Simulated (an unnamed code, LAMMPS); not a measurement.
# A ladder of settings on amorphous 63SiO2-37Rb2O (mol %) (105 atoms)

One fixed geometry of amorphous 63SiO2-37Rb2O (mol %) (105 atoms) is solved on a ladder of settings. A setting counts as converged where the r.m.s. difference of forces stays under 1 % of the r.m.s. force.

Main program and level: unnamed code; Kohn-Sham DFT, PBE, PAW (set soft_2), plane waves.

Report form: the programs' logs are mostly left out.

**1. Starting point**

The cell holds 105 atoms: 22 Si, 26 Rb and 57 O. Its edges and angles: a = 11.991 Å, b = 11.991 Å, c = 11.991 Å, α = 90.0°, β = 90.0°, γ = 90.0°. 105 atoms (22 Si, 26 K, 57 O) placed at random at 2.46 g/cm³, melted at 5000 K for 10 ps at fixed volume with the Morse and Coulomb pair potential with partial charges (Pedone, Malavasi, Menziani, Cormack and Segre, J. Phys. Chem. B 110, 11780 (2006)). Quenched from 5000 K to 300 K at 10 K/ps and fixed volume, held 10 ps at zero pressure, then minimised at fixed cell. Then K was replaced by Rb and the cell scaled by 1.013 (the potential has no terms for the new elements, so the cell is a start for a DFT relaxation).

Before any run, some limits are plain. The quench rate of 10 K/ps is many orders above laboratory rates, so the cell is likely richer in defects and strain than a real sample. The starting topology of bonds comes from the classical model, and needn't be the one that DFT or experiment would give. Only the Γ point is sampled in the main run, in a cell whose shortest periodic width is 12 Å.

**2. Making the structure**

A classical potential supplies the starting structure, since it reaches far longer times than DFT.

This step: classical MD, Morse and Coulomb pair potential with partial charges (Pedone, Malavasi, Menziani, Cormack and Segre, J. Phys. Chem. B 110, 11780 (2006)) (LAMMPS 22 Jul 2025 - Update 4).

The input, in.lmp:

```
# melt-quench of Si22K26O57
units metal
atom_style charge
boundary p p p
region box block 0 11.9820 0 11.9820 0 11.9820
create_box 3 box
mass 1 28.0850   # Si
mass 2 39.0983   # K
mass 3 15.9990   # O
create_atoms 1 random 22 636213 NULL overlap 1.5 maxtry 2000
create_atoms 2 random 26 636220 NULL overlap 1.5 maxtry 2000
create_atoms 3 random 57 636227 NULL overlap 1.5 maxtry 2000
pair_style hybrid/overlay pedone 5.5 coul/long 8.0
pair_coeff * * coul/long
pair_coeff 1 3 pedone 0.340554 2.006700 2.100000 1   # Si-O
pair_coeff 2 3 pedone 0.011612 2.062605 3.305308 5   # K-O
pair_coeff 3 3 pedone 0.042395 1.379316 3.618701 22   # O-O
set type 1 charge 2.4
set type 2 charge 0.6
set type 3 charge -1.2
kspace_style pppm 1.0e-4
neigh_modify delay 0 every 1 check yes
thermo_style custom step time temp pe press density
thermo_modify norm yes
timestep 0.002
thermo 100
min_style cg
minimize 1e-4 1e-4 200 2000
reset_timestep 0
velocity all create 5000 636214 mom yes dist gaussian
fix lim all nve/limit 0.05
fix lan all langevin 5000 5000 0.2 636215 zero yes
thermo 500
run 1000 post no
# [... 10 lines left out ...]
thermo 1666
fix md all npt temp 300 300 0.2 iso 0 0 2
run 5000 post no
unfix md
thermo 100
min_style cg
minimize 0 1e-3 2000 20000
write_dump all custom glass.dump id type xs ys zs modify sort id
```

Launch:

```bash
$ lmp -in in.lmp -log none -nocite
```

**3. Plane-wave single point**

This run is the reference for what follows, at a cutoff of 420 eV.

The input, input.yaml:

```yaml
crystal:
  lattice:
    - [11.99094, 0.0, 0.0]
    - [0.0, 11.99094, 0.0]
    - [0.0, 0.0, 11.99094]
  atoms:
    - { symbol: Si, position: [0.28932, 0.41722, 0.50746] }
    - { symbol: Si, position: [0.45758, 0.54154, 0.77384] }
    - { symbol: Si, position: [0.72859, 0.44547, 0.09113] }
    - { symbol: Si, position: [0.96871, 0.49929, 0.18219] }
    - { symbol: Si, position: [0.90711, 0.62668, 0.75095] }
    - { symbol: Si, position: [0.68154, 0.2042, 0.01038] }
    - { symbol: Si, position: [0.44653, 0.13034, 0.10516] }
    - { symbol: Si, position: [0.92738, 0.2755, 0.33548] }
    - { symbol: Si, position: [0.5553, 0.2854, 0.78317] }
    - { symbol: Si, position: [0.46133, 0.61148, 0.51332] }
    - { symbol: Si, position: [0.05236, 0.80244, 0.90349] }
    - { symbol: Si, position: [0.4039, 0.90858, 0.26161] }
    - { symbol: Si, position: [0.34411, 0.16254, 0.47182] }
    - { symbol: Si, position: [0.28659, 0.33932, 0.13406] }
    - { symbol: Si, position: [0.6814, 0.62169, 0.90478] }
    - { symbol: Si, position: [0.01925, 0.03733, 0.76955] }
    - { symbol: Si, position: [0.56721, 0.01454, 0.42583] }
    - { symbol: Si, position: [0.43216, 0.06103, 0.84995] }
    - { symbol: Si, position: [0.15244, 0.16745, 0.28709] }
    - { symbol: Si, position: [0.28841, 0.81436, 0.47328] }
    - { symbol: Si, position: [0.2586, 0.00028, 0.66266] }
    - { symbol: Si, position: [0.79451, 0.0462, 0.29667] }
    - { symbol: Rb, position: [0.48323, 0.60983, 0.24519] }
    - { symbol: Rb, position: [0.59949, 0.90682, 0.0779] }
    - { symbol: Rb, position: [0.20672, 0.65964, 0.70099] }
    - { symbol: Rb, position: [0.98005, 0.87606, 0.54626] }
    - { symbol: Rb, position: [0.76617, 0.52646, 0.36598] }
    - { symbol: Rb, position: [0.24407, 0.62746, 0.04572] }
    - { symbol: Rb, position: [0.77954, 0.15235, 0.54835] }
    - { symbol: Rb, position: [0.14346, 0.48556, 0.87644] }
    - { symbol: Rb, position: [0.41397, 0.77732, 0.94258] }
    - { symbol: Rb, position: [0.79566, 0.90549, 0.95366] }
    - { symbol: Rb, position: [0.52769, 0.81991, 0.6903] }
    - { symbol: Rb, position: [0.03969, 0.33184, 0.59493] }
    - { symbol: Rb, position: [0.0409, 0.27972, 0.02302] }
    - { symbol: Rb, position: [0.8639, 0.28011, 0.80032] }
    - { symbol: Rb, position: [0.02449, 0.57581, 0.48771] }
    - { symbol: Rb, position: [0.2166, 0.96032, 0.04434] }
    - { symbol: Rb, position: [0.75051, 0.45648, 0.60044] }
    - { symbol: Rb, position: [0.25028, 0.27119, 0.79242] }
    - { symbol: Rb, position: [0.47079, 0.44106, 0.01305] }
    - { symbol: Rb, position: [0.19577, 0.59153, 0.29635] }
    - { symbol: Rb, position: [0.83174, 0.74979, 0.15686] }
    - { symbol: Rb, position: [0.95569, 0.04494, 0.05635] }
    - { symbol: Rb, position: [0.69784, 0.04309, 0.73672] }
    - { symbol: Rb, position: [0.741, 0.78832, 0.49007] }
    - { symbol: Rb, position: [0.52485, 0.33363, 0.32444] }
    - { symbol: Rb, position: [0.03839, 0.85321, 0.26874] }
    - { symbol: O, position: [0.1785, 0.42354, 0.43812] }
    - { symbol: O, position: [0.26321, 0.33829, 0.0036] }
    - { symbol: O, position: [0.85088, 0.17227, 0.28306] }
    - { symbol: O, position: [0.88714, 0.68229, 0.63176] }
    - { symbol: O, position: [0.39907, 0.24726, 0.147] }
    - { symbol: O, position: [0.74231, 0.31053, 0.07072] }
    - { symbol: O, position: [0.05567, 0.14292, 0.84215] }
    - { symbol: O, position: [0.38326, 0.51109, 0.46486] }
    - { symbol: O, position: [0.78034, 0.98078, 0.18274] }
    - { symbol: O, position: [0.06797, 0.49917, 0.09734] }
    - { symbol: O, position: [0.56856, 0.60923, 0.82799] }
    - { symbol: O, position: [0.30861, 0.88876, 0.35917] }
    - { symbol: O, position: [0.29367, 0.10682, 0.58515] }
    - { symbol: O, position: [0.45177, 0.59761, 0.64968] }
    - { symbol: O, position: [0.60437, 0.26981, 0.91193] }
    - { symbol: O, position: [0.19257, 0.27014, 0.20379] }
    - { symbol: O, position: [0.58238, 0.14459, 0.08713] }
    - { symbol: O, position: [0.39961, 0.09597, 0.97927] }
    - { symbol: O, position: [0.86875, 0.33, 0.44127] }
    - { symbol: O, position: [0.58597, 0.60853, 0.47389] }
    - { symbol: O, position: [0.1752, 0.74933, 0.47202] }
    - { symbol: O, position: [0.64088, 0.46562, 0.18661] }
    - { symbol: O, position: [0.76504, 0.12529, 0.95025] }
    - { symbol: O, position: [0.78928, 0.63096, 0.82342] }
    - { symbol: O, position: [0.67055, 0.07173, 0.35926] }
    - { symbol: O, position: [0.68633, 0.50348, 0.97438] }
    - { symbol: O, position: [0.18475, 0.79753, 0.89496] }
    - { symbol: O, position: [0.4114, 0.02692, 0.18737] }
    - { symbol: O, position: [0.52726, 0.97058, 0.85937] }
    - { symbol: O, position: [0.25587, 0.14266, 0.37188] }
    [... 21 atom lines left out ...]
    - { symbol: O, position: [0.46954, 0.17623, 0.78254] }
    - { symbol: O, position: [0.95122, 0.3742, 0.24401] }
    - { symbol: O, position: [0.96801, 0.59672, 0.27281] }
    - { symbol: O, position: [0.04551, 0.21091, 0.36061] }
    - { symbol: O, position: [0.00887, 0.80301, 0.02828] }
    - { symbol: O, position: [0.25972, 0.43509, 0.63638] }
kpoints:
  mp_grid: { grid: [1, 1, 1] }
hamiltonian:
  xc: pbe
scf:
  occupations: { method: fixed }
output:
  forces: true
  stress: true
  populations: true
  dos:
    method: { smearing: { sigma: 0.15 } }
    de: 0.1
    projected: { site_lists: { O: [O], Rb: [Rb], Si: [Si] } }
  eigenvalues: true
  write_density: true
  write_potential: true
  volumetric_format: npy
```

Launch:

```bash
$ dft run input.yaml --threads 4 --pin off --max-ram 8192MiB --backend cpu --events-out ev --progress --plain --runs-dir out
```

Elapsed: 26 s, on 4 threads of AMD EPYC 7R43, shared host; peak memory 2.4 GiB; 99 s of CPU time.

The run gave:

- free energy: -131382.6541 eV
- free energy per atom: -1251.2634 eV/atom
- SCF cycles: 9
- pressure: 5.358 GPa
- r.m.s. force component: 0.604 eV/Å
- longest force: 2.549 eV/Å
- Fermi energy: 5.722 eV
- gap (highest filled to lowest empty level): 2.776 eV
- spilling of the projection: 0.01095

The r.m.s. force component of 0.60 eV/Å and the pressure of 5.4 GPa set the scale for the differences below.

**4. Functional LDA**

LDA has no gradient correction and tends to overbind.

This step: Kohn-Sham DFT, LDA, PAW (set soft_2), plane waves (unnamed code).

input.yaml, the sections that differ from step 3:

```yaml
hamiltonian:
  xc: lda
output:
  forces: true
  stress: true
  populations: true
  dos:
    method: { smearing: { sigma: 0.08 } }
    de: 0.1
    projected: { site_lists: { O: [O], Rb: [Rb], Si: [Si] } }
  eigenvalues: true
# crystal, kpoints, scf: as in step 3
```

The job ended after 23 s (4 threads; peak memory 2.2 GiB).

Forces differ from the reference by 150 meV/Å r.m.s., 25 % of their size; the pressure by -6.3 GPa and the gap by -0.23 eV.

**5. Cutoff 500 eV**

The basis is enlarged, to see how much basis error the reference still holds. It goes from 420 to 500 eV.

This step: Kohn-Sham DFT, PBE, PAW (set soft_2), plane waves (unnamed code).

input.yaml, the sections that differ from step 4:

```yaml
hamiltonian:
  xc: pbe
output:
  forces: true
  stress: true
  populations: true
  dos:
    method: { smearing: { sigma: 0.1 } }
    de: 0.1
    projected: { site_lists: { O: [O], Rb: [Rb], Si: [Si] } }
  eigenvalues: true
basis:
  ecutwfc: "500 eV"
# crystal, kpoints, scf: as in step 4
```

The job ended after 30 s (4 threads; peak memory 2.9 GiB).

Forces differ from the reference by 0.36 meV/Å r.m.s., 0.060 % of their size, well within a tolerance of 1 %; the energy by -2.8 meV/atom.

**6. Support functions low**

With localised support functions most steps grow linearly with size, though the diagonalisation grows faster unless the density matrix is cut; this run measures error and cost at this size.

This step: Kohn-Sham DFT, PBE, PAW (set soft_2), localised support functions (low) (unnamed code).

input.yaml, the sections that differ from step 5:

```yaml
scf:
  occupations: { method: fixed }
  eigensolver: { kind: { support_functions: { accuracy: low } } }
  max_iter: 150
output:
  forces: true
  stress: true
  populations: true
  dos:
    method: { smearing: { sigma: 0.08 } }
    de: 0.1
    projected: { site_lists: { O: [O], Rb: [Rb], Si: [Si] } }
  eigenvalues: true
# crystal, kpoints, hamiltonian: as in step 5
# basis: removed
```

The job ended after 2.6 min (4 threads; peak memory 4.3 GiB; 10 min of CPU time).

The program notes that the band table was not solved further than the SCF left it and it switched symmetry off.

Keys that differ from the reference: support_functions.accuracy = "low" and scf.max_iter = 150.

Forces differ from the reference by 0.56 meV/Å r.m.s., 0.092 % of their size, well within a tolerance of 1 %; the energy by -4.1 meV/atom. It took 2.6 min and 13 cycles; the reference's time can't be set against it, since the two runs asked for unlike analyses.

**7. Cutoff 250 eV**

The basis is cut, and this run measures the price in accuracy. It goes from 420 to 250 eV.

This step: Kohn-Sham DFT, PBE, PAW (set soft_2), plane waves (unnamed code).

input.yaml, the sections that differ from step 6:

```yaml
scf:
  occupations: { method: fixed }
output:
  forces: true
  stress: true
  populations: true
  dos:
    method: { smearing: { sigma: 0.15 } }
    de: 0.1
    projected: { site_lists: { O: [O], Rb: [Rb], Si: [Si] } }
  eigenvalues: true
basis:
  ecutwfc: "250 eV"
# crystal, kpoints, hamiltonian: as in step 6
```

It took 16 s on 4 threads; peak memory 1.3 GiB; 56 s of CPU time.

The program notes that the cutoff lies under the one recommended for these potentials.

Forces differ from the reference by 113 meV/Å r.m.s., 19 % of their size, far over a tolerance of 1 %; the energy by +993 meV/atom, the pressure by +1.2 GPa and the gap by -0.069 eV. The setting is coarser than the default on purpose.

**8. Support functions medium**

With localised support functions most steps grow linearly with size, though the diagonalisation grows faster unless the density matrix is cut; this run measures error and cost at this size. Besides, the program derives a nominal cutoff of 464 eV for this run, against the reference's 420.

This step: Kohn-Sham DFT, PBE, PAW (set soft_2), localised support functions (medium) (unnamed code).

input.yaml, the sections that differ from step 7:

```yaml
scf:
  occupations: { method: fixed }
  eigensolver: { kind: { support_functions: { accuracy: medium } } }
  max_iter: 150
output:
  forces: true
  stress: true
  populations: true
  dos:
    method: { smearing: { sigma: 0.08 } }
    de: 0.1
    projected: { site_lists: { O: [O], Rb: [Rb], Si: [Si] } }
  eigenvalues: true
# crystal, kpoints, hamiltonian: as in step 7
# basis: removed
```

Elapsed: 2.9 min, on 4 threads; peak memory 4.3 GiB.

Keys that differ from the reference: support_functions.accuracy = "medium" and scf.max_iter = 150.

Forces differ from the reference by 0.46 meV/Å r.m.s., 0.076 % of their size, well within a tolerance of 1 %; the energy by -4.1 meV/atom. It took 2.9 min and 15 cycles; the reference's time can't be set against it, since the two runs asked for unlike analyses.

**9. K-mesh 2×2×2**

A denser mesh tests the sampling of the Brillouin zone.

This step: Kohn-Sham DFT, PBE, PAW (set soft_2), plane waves (unnamed code).

input.yaml, the sections that differ from step 8:

```yaml
kpoints:
  mp_grid: { grid: [2, 2, 2] }
scf:
  occupations: { method: fixed }
# crystal, hamiltonian, output: as in step 8
```

It took 3.9 min on 4 threads; peak memory 5.9 GiB.

The program notes that it cut back its work space to fit the memory limit.

Forces differ from the reference by 1.4 meV/Å r.m.s., 0.24 % of their size, well within a tolerance of 1 %; the energy by -0.40 meV/atom. It took 3.9 min and 9 cycles; the reference's time can't be set against it, since the two runs asked for unlike analyses.

**10. Other settings**

Changed here: scf.lower_state_search = "standard", scf.mixing.algorithm = "broyden" and scf.mixing.beta = 0.3.

input.yaml, the sections that differ from step 9:

```yaml
kpoints:
  mp_grid: { grid: [1, 1, 1], shift: [0.0, 0.0, 0.0] }
scf:
  occupations: { method: fixed }
  mixing: { algorithm: broyden, beta: 0.3 }
  lower_state_search: standard
output:
  forces: true
  stress: true
  populations: true
  dos:
    method: { smearing: { sigma: 0.15 } }
    de: 0.1
    projected: { site_lists: { O: [O], Rb: [Rb], Si: [Si] } }
  eigenvalues: true
# crystal, hamiltonian: as in step 9
```

The job ended after 34 s (4 threads; peak memory 2.4 GiB; 2.1 min of CPU time).

Forces differ from the reference by 0.007 meV/Å r.m.s., 0.0011 % of their size, well within a tolerance of 1 %.

**11. All settings compared**

Each row is set against the plane-wave reference (Kohn-Sham DFT, PBE, PAW (set soft_2), plane waves; r.m.s. force component 0.604 eV/Å). Energies are set beside the reference only for runs with its functional, potentials and electron count. The program adds a Pulay correction for the finite basis to its stress, so pressure follows the cutoff otherwise than in a code without one. Times are for 4 threads of AMD EPYC 7R43, shared host. The reference's time includes grids, which some other runs skip.

| run | Δ force, r.m.s. (meV/Å) | share of r.m.s. force (%) | Δ energy (meV/atom) | Δ pressure (GPa) | Δ gap (eV) | cycles | time | host memory (GiB) |
| --- | --- | --- | --- | --- | --- | --- | --- | --- |
| reference | - | - | - | - | - | 9 | 26 s | 2.4 |
| functional LDA | 150 | 24.8 | - | -6.32 | -0.227 | 10 | 23 s | 2.2 |
| cutoff 500 eV | 0.364 | 0.0602 | -2.81 | 0.009 | 7.0e-4 | 9 | 30 s | 2.9 |
| support functions low | 0.555 | 0.0919 | -4.11 | 5.0e-4 | -0.0011 | 13 | 2.6 min | 4.3 |
| cutoff 250 eV | 113 | 18.7 | 993 | 1.16 | -0.0691 | 11 | 16 s | 1.3 |
| support functions medium | 0.46 | 0.0762 | -4.11 | 8.0e-4 | -7.0e-4 | 15 | 2.9 min | 4.3 |
| k-mesh 2×2×2 | 1.43 | 0.237 | -0.405 | 0.0046 | 0.0022 | 9 | 3.9 min | 5.9 |
| scf.lower_state_search = "standard", scf.mixing.algorithm = "broyden" and scf.mixing.beta = 0.3 | 0.007 | 0.0011 | 0 | 0 | 0 | 10 | 34 s | 2.4 |

[end of part 1 of 2]

[Logs are printed without paths, hosts, clocks, repeated set-up lines and the standing remarks that a program may print on its own settings, such as how far it seeks lower states.]

[Hosts, paths, dates, database ids (printed as entryN), source tags and the programs' standing remarks are cut or masked in the printed files.]
